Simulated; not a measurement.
# Charge state 0 of V_Zn in ZnO (P6_3mc)

Wanted: the geometry of V_Zn at charge 0 in ZnO (P6_3mc), and the states that it brings. We take a cell of 72 host atoms with 1 Zn taken out.

Program: an electronic-structure code. Level of theory: plane-wave PAW DFT, r2SCAN; relaxation and single points of a defect supercell. Results are calculated unless marked as measured.

### 1. The starting structure

The cell holds 71 atoms: 35 Zn and 36 O. Its edges and angles: a = 9.559 Å, b = 9.559 Å, c = 10.268 Å, α = 90.0°, β = 90.0°, γ = 120.0°. It derives from ZnO (space group P6_3mc). Nearest the centre at fractional (0.444, 0.556, 0.500): O11 at 1.94 Å, O42 at 1.94 Å, O35 at 1.94 Å, O39 at 1.95 Å, Zn13 at 3.16 Å, Zn44 at 3.16 Å, Zn37 at 3.16 Å, Zn9 at 3.16 Å.

Coordinates:

```xyz
71
Lattice="9.5591 0.0000 0.0000 -4.7796 8.2784 0.0000 0.0000 0.0000 10.2681" Properties=species:S:1:pos:R:3 pbc="T T T"
Zn    1.5932    0.9198    2.5692
Zn    0.0000    1.8397    0.0021
O     1.5932    0.9198    4.5174
O     0.0000    1.8397    1.9504
Zn    1.5932    0.9198    7.7032
Zn    0.0000    1.8397    5.1362
O     1.5932    0.9198    9.6514
O     0.0000    1.8397    7.0844
Zn    0.0000    3.6793    2.5692
Zn   -1.5932    4.5991    0.0021
O     0.0000    3.6793    4.5174
O    -1.5932    4.5991    1.9504
Zn    0.0000    3.6793    7.7032
Zn   -1.5932    4.5991    5.1362
O     0.0000    3.6793    9.6514
O    -1.5932    4.5991    7.0844
Zn   -1.5932    6.4388    2.5692
Zn   -3.1864    7.3586    0.0021
O    -1.5932    6.4388    4.5174
O    -3.1864    7.3586    1.9504
Zn   -1.5932    6.4388    7.7032
Zn   -3.1864    7.3586    5.1362
O    -1.5932    6.4388    9.6514
O    -3.1864    7.3586    7.0844
Zn    4.7796    0.9198    2.5692
Zn    3.1864    1.8397    0.0021
O     4.7796    0.9198    4.5174
O     3.1864    1.8397    1.9504
Zn    4.7796    0.9198    7.7032
Zn    3.1864    1.8397    5.1362
O     4.7796    0.9198    9.6514
O     3.1864    1.8397    7.0844
Zn    3.1864    3.6793    2.5692
Zn    1.5932    4.5991    0.0021
O     3.1864    3.6793    4.5174
O     1.5932    4.5991    1.9504
Zn    3.1864    3.6793    7.7032
O     3.1864    3.6793    9.6514
O     1.5932    4.5991    7.0844
Zn    1.5932    6.4388    2.5692
Zn    0.0000    7.3586    0.0021
O     1.5932    6.4388    4.5174
O     0.0000    7.3586    1.9504
Zn    1.5932    6.4388    7.7032
Zn    0.0000    7.3586    5.1362
O     1.5932    6.4388    9.6514
O     0.0000    7.3586    7.0844
Zn    7.9659    0.9198    2.5692
Zn    6.3727    1.8397    0.0021
O     7.9659    0.9198    4.5174
O     6.3727    1.8397    1.9504
Zn    7.9659    0.9198    7.7032
Zn    6.3727    1.8397    5.1362
O     7.9659    0.9198    9.6514
O     6.3727    1.8397    7.0844
Zn    6.3727    3.6793    2.5692
Zn    4.7796    4.5991    0.0021
O     6.3727    3.6793    4.5174
O     4.7796    4.5991    1.9504
Zn    6.3727    3.6793    7.7032
Zn    4.7796    4.5991    5.1362
O     6.3727    3.6793    9.6514
O     4.7796    4.5991    7.0844
Zn    4.7796    6.4388    2.5692
Zn    3.1864    7.3586    0.0021
O     4.7796    6.4388    4.5174
O     3.1864    7.3586    1.9504
Zn    4.7796    6.4388    7.7032
Zn    3.1864    7.3586    5.1362
O     4.7796    6.4388    9.6514
O     3.1864    7.3586    7.0844
```

Known beforehand: the electronic dielectric constant, (5.30, 5.30, 5.34), and the static one, (10.07, 10.07, 10.93), from a response run on this crystal (DFPT, PBEsol) at that run's own cell.

The relaxed host is scaled by −1.5 % along all axes; the dielectric constants are those of the unstrained host.

The cell's shortest repeat is 9.6 Å.

### 2. Relaxation, r2SCAN

Each atom starts 0.05 Å or so off its site in a random direction: a symmetric start keeps its symmetry, and would miss off-centre moves and Jahn–Teller distortions. Forces are taken at one point at (¼, ¼, ¼).

A first try with fixed occupations did not converge (100 cycles in all, 91 s). This run has a Fermi–Dirac width of 0.01 eV.

Input file q0.relax_smeared/input.yaml:

```yaml
crystal:
  lattice:
    - [3.18637206, 0.0, 0.0]
    - [-1.59318603, 2.75947915, 0.0]
    - [0.0, 0.0, 5.13402537]
  atoms:
    - { symbol: Zn, position: [0.66666667, 0.33333333, 0.50041752] }
    - { symbol: Zn, position: [0.33333333, 0.66666667, 0.00041752] }
    - { symbol: O, position: [0.66666667, 0.33333333, 0.87989248] }
    - { symbol: O, position: [0.33333333, 0.66666667, 0.37989248] }
  supercell: [3, 3, 2]
  defects: [{ vacancy: 37 }]
basis:
  ecutwfc: 500
  xc_grid: 2
hamiltonian:
  xc: r2scan
  pseudopotentials: { kind: paw, paw: { folder: soft_1 } }
kpoints:
  mp_grid: { grid: [1, 1, 1], shift: [0.25, 0.25, 0.25] }
scf:
  occupations: { method: fermi_dirac, width: 0.01 }
  max_iter: 100
output:
  forces: true
  charged_corrections: { epsilon: [5.3, 5.3, 5.34], static_epsilon: [10.07, 10.07, 10.93] }
relax:
  f_tol: 0.02
  max_steps: 80
  random_displacement: { amplitude: 0.05, seed: 8827 }
checkpoint:
  write: "../q0.relax_smeared.run"
  compress: false
  write_wavefunctions: true
  write_every: 100000
```

On the command line:

```console
dft run input.yaml --threads 8 --pin off --max-ram 15073MiB --backend cpu --events-out ev --progress --plain --runs-dir out
```

Numbers of over 12 decimals in the logs are rounded to 6 here.

The program printed:

```text
[... repeated set-up lines and file paths are left out, and long positions are rounded to six places ...]
Engine: dft, aarch64-unknown-linux-gnu
Pseudopotentials: kind: paw
Pseudopotential: Zn, paw, valence charge 12, recommended cutoff 500 eV (meta_gga), soft_1/Zn.paw
Pseudopotential: O, paw, valence charge 6, recommended cutoff 500 eV (meta_gga), soft_1/O.paw
Functional definition: r2SCAN
  parameter k0 = 0.174
  parameter k1 = 0.065
  parameter a1 = 4.9479
  exchange = r2scan_x(k0 = k0, k1 = k1, a1 = a1)
  correlation = r2scan_c
Crystal: 71 atoms, lattice volume = 812.558 Å³
Basis set: ecut = 500 eV, 20719 PW (Γ), exchange–correlation on 144×144×150 points (8 copies of the dense FFT grid, shifted against one another)
Bands: 389, of which v1, the nominal top of the filled ones, is band 318 counted from 1 (317 counted from 0)
Symmetry: 1 space group operations
k-points: 1
Non-local potential: Zn, projectors of the file, l = 0: 2, l = 1: 2, l = 2: 3, l = 3: 1
Non-local potential: O, projectors of the file, l = 0: 2, l = 1: 2, l = 2: 1
PAW form: soft (Blöchl's): semilocal exchange-correlation on the pseudo side does not see the compensation charge
PAW frozen core: Zn, regenerated for the run's functional (the file was generated under x = pbe(κ = 0.804, μ = 0.219515), c = pbe(β = 0.066725))
PAW frozen core: O, regenerated for the run's functional (the file was generated under x = pbe(κ = 0.804, μ = 0.219515), c = pbe(β = 0.066725))
PAW one-centre angular grid: Zn, 590 points (default); XC on 160 Gauss nodes
PAW one-centre angular grid: O, 302 points (default); XC on 160 Gauss nodes
Initial density: superposition of atomic densities (chi_scale 0.1, normalization cell, long waves kept (reshape's long-wave potential 0.42 eV rms))
Initial wavefunctions: pseudopotential atomic-orbital guess
Functional: x = r2scan, c = r2scan; τ floored in thin density (d = 2e-4 eV/Å³)
SCF iter   1: F=—  HF=-136901.815169 eV  |F-HF|=—  |Δ(HF+E_count)|=         —  Δρ=1.30e-1  dr2=7.89e1  dr2_τ=2.04e0  ethr=3.10e-3  ⟨swp⟩=6.0  Hψ=1672  notcnv=0  defer=3
preconditioner: auto → Resta (q_TF=auto, 2.619 Å⁻¹)  ε∞=5.7  [insulator: Δε(μ)=0.155 eV  Ē_g=15.088 eV  σ=0.010 eV  W_gap=1.00  n_scr=236 (ndim 8)  ℏωp=32.9 eV  f_vac=0.006  D(μ)=0.17/eV (n_scr^D=0)  ε∞_Penn≈5.7]
SCF iter   2: F=—  HF=-136886.176984 eV  |F-HF|=—  |Δ(HF+E_count)|=    1.56e1  Δρ=4.71e-2  dr2=1.80e1  dr2_τ=1.39e0  ethr=3.10e-3  ⟨swp⟩=3.0  Hψ=779  notcnv=0  defer=64
SCF iter   3: F=—  HF=-136884.697790 eV  |F-HF|=—  |Δ(HF+E_count)|=    1.48e0  Δρ=3.91e-2  dr2=1.28e1  dr2_τ=1.02e0  ethr=2.84e-3  ⟨swp⟩=2.0  Hψ=739  notcnv=0  defer=64
SCF iter   4: F=—  HF=-136883.991945 eV  |F-HF|=—  |Δ(HF+E_count)|=   7.06e-1  Δρ=2.52e-2  dr2=5.92e0  dr2_τ=4.51e-1  ethr=2.02e-3  ⟨swp⟩=2.0  Hψ=634  notcnv=0  defer=64
SCF iter   5: F=—  HF=-136883.730221 eV  |F-HF|=—  |Δ(HF+E_count)|=   2.62e-1  Δρ=1.27e-2  dr2=1.24e0  dr2_τ=4.07e-2  ethr=9.30e-4  ⟨swp⟩=2.0  Hψ=741  notcnv=0  defer=64
SCF iter   6: F=—  HF=-136884.062538 eV  |F-HF|=—  |Δ(HF+E_count)|=   3.32e-1  Δρ=2.66e-2  dr2=7.53e0  dr2_τ=3.15e-1  ethr=1.95e-4  ⟨swp⟩=3.0  Hψ=620  notcnv=0  defer=64  recentre
SCF iter   7: F=—  HF=-136884.224618 eV  |F-HF|=—  |Δ(HF+E_count)|=   1.62e-1  Δρ=2.85e-2  dr2=8.83e0  dr2_τ=3.33e-1  ethr=1.95e-4  ⟨swp⟩=2.0  Hψ=741  notcnv=0  defer=64
SCF iter   8: F=—  HF=-136883.913491 eV  |F-HF|=—  |Δ(HF+E_count)|=   3.11e-1  Δρ=1.50e-2  dr2=2.47e0  dr2_τ=8.84e-2  ethr=1.95e-4  ⟨swp⟩=2.0  Hψ=618  notcnv=0  defer=64
SCF iter   9: F=—  HF=-136883.883417 eV  |F-HF|=—  |Δ(HF+E_count)|=   3.01e-2  Δρ=9.91e-3  dr2=1.01e0  dr2_τ=4.99e-2  ethr=1.95e-4  ⟨swp⟩=2.0  Hψ=616  notcnv=0  defer=64
SCF iter  10: F=—  HF=-136883.894765 eV  |F-HF|=—  |Δ(HF+E_count)|=   1.13e-2  Δρ=1.36e-2  dr2=1.95e0  dr2_τ=5.80e-2  ethr=1.60e-4  ⟨swp⟩=2.0  Hψ=450  notcnv=0  defer=64
SCF iter  11: F=—  HF=-136883.841022 eV  |F-HF|=—  |Δ(HF+E_count)|=   5.37e-2  Δρ=5.94e-3  dr2=3.59e-1  dr2_τ=1.55e-2  ethr=1.60e-4  ⟨swp⟩=2.0  Hψ=331  notcnv=0  defer=64
SCF iter  12: F=—  HF=-136883.830169 eV  |F-HF|=—  |Δ(HF+E_count)|=   1.09e-2  Δρ=2.37e-3  dr2=5.15e-2  dr2_τ=7.76e-4  ethr=5.64e-5  ⟨swp⟩=1.0  Hψ=325  notcnv=0  defer=64
SCF iter  13: F=—  HF=-136883.828292 eV  |F-HF|=—  |Δ(HF+E_count)|=   1.88e-3  Δρ=1.19e-3  dr2=1.34e-2  dr2_τ=2.63e-4  ethr=8.10e-6  ⟨swp⟩=1.0  Hψ=325  notcnv=0  defer=64
SCF iter  14: F=—  HF=-136883.828702 eV  |F-HF|=—  |Δ(HF+E_count)|=   4.09e-4  Δρ=1.09e-3  dr2=1.22e-2  dr2_τ=4.10e-4  ethr=2.11e-6  ⟨swp⟩=2.0  Hψ=610  notcnv=0  defer=64
SCF iter  15: F=—  HF=-136883.828438 eV  |F-HF|=—  |Δ(HF+E_count)|=   2.63e-4  Δρ=3.86e-4  dr2=1.54e-3  dr2_τ=1.68e-4  ethr=1.91e-6  ⟨swp⟩=2.0  Hψ=326  notcnv=0  defer=64
SCF iter  16: F=—  HF=-136883.828712 eV  |F-HF|=—  |Δ(HF+E_count)|=   2.74e-4  Δρ=2.78e-4  dr2=7.52e-4  dr2_τ=4.26e-5  ethr=2.42e-7  ⟨swp⟩=2.0  Hψ=610  notcnv=0  defer=64
SCF iter  17: F=—  HF=-136883.828681 eV  |F-HF|=—  |Δ(HF+E_count)|=   3.14e-5  Δρ=1.04e-4  dr2=1.05e-4  dr2_τ=1.20e-5  ethr=1.18e-7  ⟨swp⟩=2.0  Hψ=604  notcnv=0  defer=64
SCF iter  18: F=—  HF=-136883.828679 eV  |F-HF|=—  |Δ(HF+E_count)|=   2.15e-6  Δρ=7.70e-5  dr2=5.70e-5  dr2_τ=2.11e-6  ethr=1.66e-8  ⟨swp⟩=1.0  Hψ=325  notcnv=0  defer=64
SCF iter  19: F=—  HF=-136883.828679 eV  |F-HF|=—  |Δ(HF+E_count)|=   2.57e-7  Δρ=7.79e-5  dr2=6.77e-5  dr2_τ=3.27e-6  ethr=8.97e-9  ⟨swp⟩=2.0  Hψ=609  notcnv=0  defer=64
SCF iter  20: F=-136883.828676 eV  HF=-136883.828678 eV  |F-HF|=1.42e-6  |Δ(HF+E_count)|=   1.26e-6  Δρ=1.62e-5  dr2=2.50e-6  dr2_τ=3.93e-7  ethr=1.57e-9  ⟨swp⟩=2.0  Hψ=1004  notcnv=0
SCF 1 converged in 20 iterations: F = -136883.828676 eV  dr2 = 2.50e-6
  greatest PAW one-centre occupation: 0.988 electrons in one spin orbital (limit 2), on the Zn atom at site 44 (counted from 0), in its partial waves of l = 2
relax step   1: F+E_penalty+E_count = -136883.82867630 eV  Δ(F+E_penalty+E_count) = +0.000e0 eV  max|allowed force component| = 1.383e0 eV/Å  Δτ_max = 0.0000 Å  (20 SCF iters, dr2 threshold 1.00e-5 eV, accepted)
[... the SCF cycles and remarks between the steps are left out from here to the last step ...]
relax step   2: F+E_penalty+E_count = -136884.75478339 eV  Δ(F+E_penalty+E_count) = -9.261e-1 eV  max|allowed force component| = 9.422e-1 eV/Å  Δτ_max = 0.0547 Å  (12 SCF iters, dr2 threshold 1.00e-4 eV, accepted)
relax step   3: F+E_penalty+E_count = -136885.43775409 eV  Δ(F+E_penalty+E_count) = -6.830e-1 eV  max|allowed force component| = 1.022e-1 eV/Å  Δτ_max = 0.1139 Å  (11 SCF iters, dr2 threshold 5.55e-5 eV, accepted)
relax step   4: F+E_penalty+E_count = -136885.44384758 eV  Δ(F+E_penalty+E_count) = -6.093e-3 eV  max|allowed force component| = 2.077e-2 eV/Å  Δτ_max = 0.0360 Å  (13 SCF iters, dr2 threshold 6.53e-7 eV, accepted)
relax step   5: F+E_penalty+E_count = -136885.44396561 eV  Δ(F+E_penalty+E_count) = -1.180e-4 eV  max|allowed force component| = 3.946e-2 eV/Å  Δτ_max = 0.0251 Å  (12 SCF iters, accepted)
relax step   6: F+E_penalty+E_count = -136885.44546755 eV  Δ(F+E_penalty+E_count) = -1.502e-3 eV  max|allowed force component| = 2.323e-2 eV/Å  Δτ_max = 0.0123 Å  (11 SCF iters, accepted)
SCF iter   1: F=—  HF=-136885.444911 eV  |F-HF|=—  |Δ(HF+E_count)|=         —  Δρ=3.46e-4  dr2=4.98e-4  dr2_τ=2.93e-3  ethr=6.83e-7  ⟨swp⟩=6.0  Hψ=1084  notcnv=0  defer=64
SCF iter   2: F=—  HF=-136885.445475 eV  |F-HF|=—  |Δ(HF+E_count)|=   5.64e-4  Δρ=1.33e-4  dr2=1.83e-4  dr2_τ=6.34e-6  ethr=7.82e-8  ⟨swp⟩=2.0  Hψ=773  notcnv=0  defer=64
SCF iter   3: F=—  HF=-136885.445441 eV  |F-HF|=—  |Δ(HF+E_count)|=   3.39e-5  Δρ=5.20e-5  dr2=3.50e-5  dr2_τ=6.15e-7  ethr=2.87e-8  ⟨swp⟩=2.0  Hψ=611  notcnv=0  defer=64
SCF iter   4: F=—  HF=-136885.445741 eV  |F-HF|=—  |Δ(HF+E_count)|=   3.01e-4  Δρ=3.47e-5  dr2=1.14e-5  dr2_τ=2.48e-7  ethr=5.50e-9  ⟨swp⟩=2.0  Hψ=607  notcnv=0  defer=64
SCF iter   5: F=—  HF=-136885.445740 eV  |F-HF|=—  |Δ(HF+E_count)|=   1.35e-6  Δρ=1.70e-5  dr2=3.43e-6  dr2_τ=7.00e-8  ethr=1.79e-9  ⟨swp⟩=2.0  Hψ=587  notcnv=0  defer=64
SCF iter   6: F=—  HF=-136885.445740 eV  |F-HF|=—  |Δ(HF+E_count)|=   2.96e-7  Δρ=9.38e-6  dr2=1.10e-6  dr2_τ=1.44e-8  ethr=5.39e-10  ⟨swp⟩=2.0  Hψ=611  notcnv=0  defer=64
SCF iter   7: F=—  HF=-136885.445740 eV  |F-HF|=—  |Δ(HF+E_count)|=   8.33e-8  Δρ=5.10e-6  dr2=3.15e-7  dr2_τ=4.51e-9  ethr=1.72e-10  ⟨swp⟩=1.0  Hψ=325  notcnv=0  defer=64
SCF iter   8: F=-136885.445740 eV  HF=-136885.445740 eV  |F-HF|=7.42e-8  |Δ(HF+E_count)|=   2.71e-8  Δρ=2.80e-6  dr2=8.04e-8  dr2_τ=1.24e-9  ethr=1.57e-11  ⟨swp⟩=4.0  Hψ=1019  notcnv=0
SCF 7 converged in 8 iterations: F = -136885.445740 eV  dr2 = 8.04e-8
relax step   7: F+E_penalty+E_count = -136885.44573966 eV  Δ(F+E_penalty+E_count) = -2.721e-4 eV  max|allowed force component| = 4.036e-3 eV/Å  Δτ_max = 0.0037 Å  (8 SCF iters, accepted)
NSCF: frozen V_eff on 1 k-points
the band table was solved once a step of the walk had ended and its energy, with any forces and stress, was formed, with the checks that follow a solve (1323 applications of the Hamiltonian). They found nothing against the state; [...]
iter 1 solved again at ethr=1.25e-11 eV; its pass at ethr=3.10e-3 eV (dr2=7.98e-8 eV) is discarded
SCF iter   1: F=—  HF=-136885.445740 eV  |F-HF|=—  |Δ(HF+E_count)|=         —  Δρ=2.79e-6  dr2=8.03e-8  dr2_τ=1.24e-9  ethr=1.25e-11  ⟨swp⟩=1.0  Hψ=1082  notcnv=0
SCF iter   2: F=-136885.445740 eV  HF=-136885.445740 eV  |F-HF|=5.18e-8  |Δ(HF+E_count)|=   3.52e-9  Δρ=2.46e-6  dr2=5.31e-8  dr2_τ=7.25e-10  ethr=1.25e-11  ⟨swp⟩=3.0  Hψ=994  notcnv=0
SCF 8 converged in 2 iterations: F = -136885.445740 eV  dr2 = 5.31e-8
NSCF: frozen V_eff on 1 k-points
the band table was solved once a step of the walk had ended and its energy, with any forces and stress, was formed, with the checks that follow a solve (1106 applications of the Hamiltonian). They found nothing against the state; [...]
SCF converged after 2 iterations
Free energy (F): -136885.445740 eV
Harris-Foulkes:  -136885.445740 eV  (|F-HF|=5.18e-8)
Internal energy: -136885.431437 eV  (E = F + TS)
E sigma→0 (E₀):  -136885.438588 eV
Entropy (-TS):   -0.014303 eV (-0.201 meV/atom)
Fermi energy:    7.098834 eV
--- Per-component energies (eV) ---
  E_band       = 948.347920
  E_kinetic    = 11233.677686
  E_local      = -78298.763025  (includes V_loc(G=0)·N_el)
  E_nonlocal   = 30971.728329
  E_hartree    = 29591.826751
  E_xc         = -4989.904387
  E_vxc        = -5456.202581  (∫ρ·V_xc dr)
  E_paw        = -73077.727777  (= ΣΔE_a)
  E_vpaw       = -17007.807901  (= ΣTr[D̂ρ^β])
  E_aug_tail   = 0.012038  (compensation charges beyond the density's cutoff)
  E_vtau       = 322.035579  (kinetic-family band-sum trace: ∫τ·v_τ [+ j·A + Jᵃ·Aᵃ] dr)
  E_ewald      = -52308.739580
  E_core_change = -7.541471  (= ΣΔE_core)
  E_smearing   = -0.014303  (= −TS)
  E_closure    = 0.000000  (closes the sum)
  Σ components = -136885.445740   (vs F -136885.445740, Δ=0.00e0)
--- Forces (eV/Å), atoms counted from 1 ---
  atom   1  Zn    -0.00200187    -0.00050081    -0.00053512
  atom   2  Zn    -0.00129146    -0.00109996     0.00147963
  [... 6 atoms left out ...]
  atom   9  Zn     0.00004048    -0.00123972    -0.00004752
  [... 1 atom left out ...]
  atom  11  O     -0.00167015     0.00140024     0.00114827
  [... 1 atom left out ...]
  atom  13  Zn    -0.00258624     0.00097153     0.00151049
  [... 19 atoms left out ...]
  atom  33  Zn     0.00204551    -0.00005517     0.00037316
  [... 1 atom left out ...]
  atom  35  O     -0.00402648    -0.00096978    -0.00220449
  [... 1 atom left out ...]
  atom  37  Zn    -0.00100169     0.00284935    -0.00130237
  [... 1 atom left out ...]
  atom  39  O      0.00216247     0.00153037     0.00063493
  atom  40  Zn     0.00173675     0.00021550     0.00083618
  [... 1 atom left out ...]
  atom  42  O     -0.00174070    -0.00110241    -0.00308848
  [... 1 atom left out ...]
  atom  44  Zn     0.00201633    -0.00014757     0.00059848
  [... 27 atoms left out ...]
  max |Σ_I F_I| component: 2.72e-3 eV/Å
--- Band table (eV) ---
  k-point 0: bands = ["-12.1112", "-12.0065", "-11.9417", "-11.9037", [... 381 left out ...] "18.1459", "18.2630", "18.3612", "18.3902"]
--- Relaxed structure (7 steps of the walk, 7 accepted, 0 SCFs on fresh bases) ---
  F+E_penalty+E_count = -136885.44573966 eV   max|allowed force component| = 4.036e-3 eV/Å
  atoms:
    - { symbol: Zn, position: [0.222511, 0.113452, 0.250249] }
    - { symbol: Zn, position: [0.111272, 0.224929, -4.886238329258203e-5] }
    [... 6 atoms left out ...]
    - { symbol: Zn, position: [0.228325, 0.449189, 0.254282] }
    [... 1 atom left out ...]
    - { symbol: O, position: [0.212292, 0.440906, 0.436976] }
    [... 1 atom left out ...]
    - { symbol: Zn, position: [0.226412, 0.446975, 0.742349] }
    [... 19 atoms left out ...]
    - { symbol: Zn, position: [0.552553, 0.448214, 0.254697] }
    [... 1 atom left out ...]
    - { symbol: O, position: [0.561635, 0.439580, 0.437446] }
    [... 1 atom left out ...]
    - { symbol: Zn, position: [0.554442, 0.446802, 0.742580] }
    [... 1 atom left out ...]
    - { symbol: O, position: [0.445191, 0.556349, 0.697034] }
    - { symbol: Zn, position: [0.551955, 0.772570, 0.254134] }
    [... 1 atom left out ...]
    - { symbol: O, position: [0.560243, 0.789126, 0.436889] }
    [... 1 atom left out ...]
    - { symbol: Zn, position: [0.554626, 0.775033, 0.742523] }
    [... 27 atoms left out ...]
```

Run time: 2.3 min. Hardware: 8 threads of Arm Neoverse V2, shared host; peak memory 2.8 GiB.

The steps of the relaxation:

| step | energy less that of the first step (eV) | largest force component (eV/Å) |
| --- | --- | --- |
| 1 | 0.0000 | 1.3831 |
| 2 | -0.9261 | 0.9422 |
| 3 | -1.6091 | 0.1022 |
| 4 | -1.6152 | 0.0208 |
| 5 | -1.6153 | 0.0395 |
| 6 | -1.6168 | 0.0232 |
| 7 | -1.6171 | 0.0040 |

The atoms that moved most (Å, from the sites as typed, ahead of the random displacement, the mean shift of all atoms taken out):

| atom | dx | dy | dz | length |
| --- | --- | --- | --- | --- |
| O35 | 0.085 | -0.049 | -0.025 | 0.101 |
| Zn34 | -0.003 | 0.002 | -0.094 | 0.094 |
| O42 | -0.006 | 0.085 | -0.030 | 0.091 |
| O11 | -0.075 | -0.038 | -0.029 | 0.089 |
| Zn13 | 0.031 | 0.012 | -0.080 | 0.086 |
| O36 | 0.008 | -0.006 | -0.084 | 0.084 |
| Zn44 | 0.008 | -0.032 | -0.078 | 0.084 |
| Zn37 | -0.019 | 0.011 | -0.077 | 0.080 |

The largest force component ends at 0.0040 eV/Å, within the tolerance of 0.02 eV/Å. The energy fell by 1.62 eV, counted from the randomly displaced start.

Neighbours of the ideal centre at the end:

| atom | distance (Å) |
| --- | --- |
| O39 | 2.021 |
| O11 | 2.029 |
| O35 | 2.035 |
| O42 | 2.040 |
| Zn13 | 3.072 |
| Zn37 | 3.078 |
| Zn44 | 3.081 |
| Zn33 | 3.088 |
| Zn9 | 3.095 |
| Zn40 | 3.100 |
| Zn6 | 3.133 |
| Zn14 | 3.136 |
| Zn69 | 3.142 |
| Zn30 | 3.142 |
| Zn45 | 3.145 |

(Part 1 of 2 ends here.)

[Logs are printed without paths, hosts, clocks, repeated set-up lines and the standing remarks that a program may print on its own settings, such as how far it seeks lower states.]

[Hosts, paths, dates, database ids (printed as entryN), source tags and the programs' standing remarks are cut or masked in the printed files.]

[A defect's name tells the site on which it was built; relaxed atoms can leave that site.]

[For some hosts the program warned that the k-mesh of the response run may be too coarse for force constants and the static dielectric constant; such warnings are not shown here.]
